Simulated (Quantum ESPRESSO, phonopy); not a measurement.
# KF: pressure against volume, fitted and tested on a withheld row

System: KF, 1 K and 1 F in the cell, space group Fm-3m. From the study “Grüneisen parameters and expansion of KF (Fm-3m)”.

Method: DFT PBE+D3(BJ), scalar-relativistic, plane waves, GBRV ultrasoft pseudopotentials (Quantum ESPRESSO 7.5). Settings shared by all rows: cutoff 45 Ry. The q-mesh is coarse, and the expansion can converge slowly with it. The printed pressures lie 0.27 GPa below −dE/dV of the same runs on average, in a series that spans 2.5 GPa: energy and stress disagree, as they do when the basis is incomplete, so the pressures are not converged.

The table, with one value held back:

```tsv
volume (Å³/atom)	pressure (GPa)
18.382	1.075
18.667	?
18.951	-0.019
19.235	-0.495
19.52	-0.936
19.898	-1.464
```

Q: Fit the rows given and predict the pressure at volume = 18.667 Å³/atom.

**Law.** The bulk modulus is B = −dP/d ln V, and it changes with volume, so the pressure is fitted as a parabola in u = ln(V/19.235). In symbols, P = c0 + c1 u + c2 u², with pressure in GPa.

**Fit.** Least squares on 5 rows gives c0 = -0.49641, c1 = -31.1338 and c2 = 77.0405.

```tsv
volume (Å³/atom)	u	computed	fit	computed − fit
18.382	-0.04536	1.075	1.0743	0.0007
18.951	-0.014875	-0.019	-0.0163	-0.0027
19.235	0	-0.495	-0.4964	0.0014
19.52	0.014708	-0.936	-0.9377	0.0017
19.898	0.033888	-1.464	-1.4630	-0.0010
```

At V = 19.235, where u = 0, the slope gives B = −dP/d ln V = 31.1 GPa. The fit crosses zero pressure at u = -0.0154, V = 18.94 Å³/atom.

**Prediction.** At volume = 18.667 Å³/atom, u = -0.029974, so the law predicts 0.5060 GPa. The computed value is 0.506 GPa, within one unit of its last digit of the prediction. The row lies between fitted rows, so this is an interpolation. The miss is of the size of the rounding of the printed values.

Measured cost of this study's runs, whether or not they are used above (PBE+D3(BJ), KF, cutoff 45 Ry), on shared hosts:

| program | run | atoms | k-mesh | supercell | hardware | runs | wall time |
| --- | --- | --- | --- | --- | --- | --- | --- |
| Quantum ESPRESSO's pw.x | SCF | 2 | 6×6×6 | – | 4 MPI ranks of Intel Xeon Platinum 8375C at 2.90GHz (Ice Lake) | 1 | 2.8 s |
| Quantum ESPRESSO's pw.x | cell relaxation | 2 | 8×8×8 | – | 4 MPI ranks of Intel Xeon Platinum 8375C at 2.90GHz (Ice Lake) | 1 | 14 s |
| Quantum ESPRESSO's pw.x | SCF | 2 | 8×8×8 | – | 4 MPI ranks of Intel Xeon Platinum 8375C at 2.90GHz (Ice Lake) | 6 | 3.7 to 4.4 s each |
| Quantum ESPRESSO's d3hess.x | Hessian of the dispersion term | 2 | 8×8×8 | – | 1 thread of Intel Xeon Platinum 8375C at 2.90GHz (Ice Lake) | 6 | 2 s each |
| Quantum ESPRESSO's ph.x | phonons by linear response | 2 | 8×8×8 | – | 4 MPI ranks of Intel Xeon Platinum 8375C at 2.90GHz (Ice Lake) | 6 | 31 s each |
| Quantum ESPRESSO's pw.x | SCF | 16 in the unit cell | 3×3×3 | 2×2×2 | 2 MPI ranks of Intel Xeon Platinum 8375C at 2.90GHz (Ice Lake) | 7 | 1.8 to 2.1 min each |

Each time is that of one step. Some steps read the files of earlier runs, which need not all be listed here.

[Logs are printed without paths, hosts, clocks, repeated set-up lines and the standing remarks that a program may print on its own settings, such as how far it seeks lower states.]

[Hosts, paths, dates, database ids (printed as entryN), source tags and the programs' standing remarks are cut or masked in the printed files.]

[A step with changed settings may run another functional than the one named; its input shows which.]
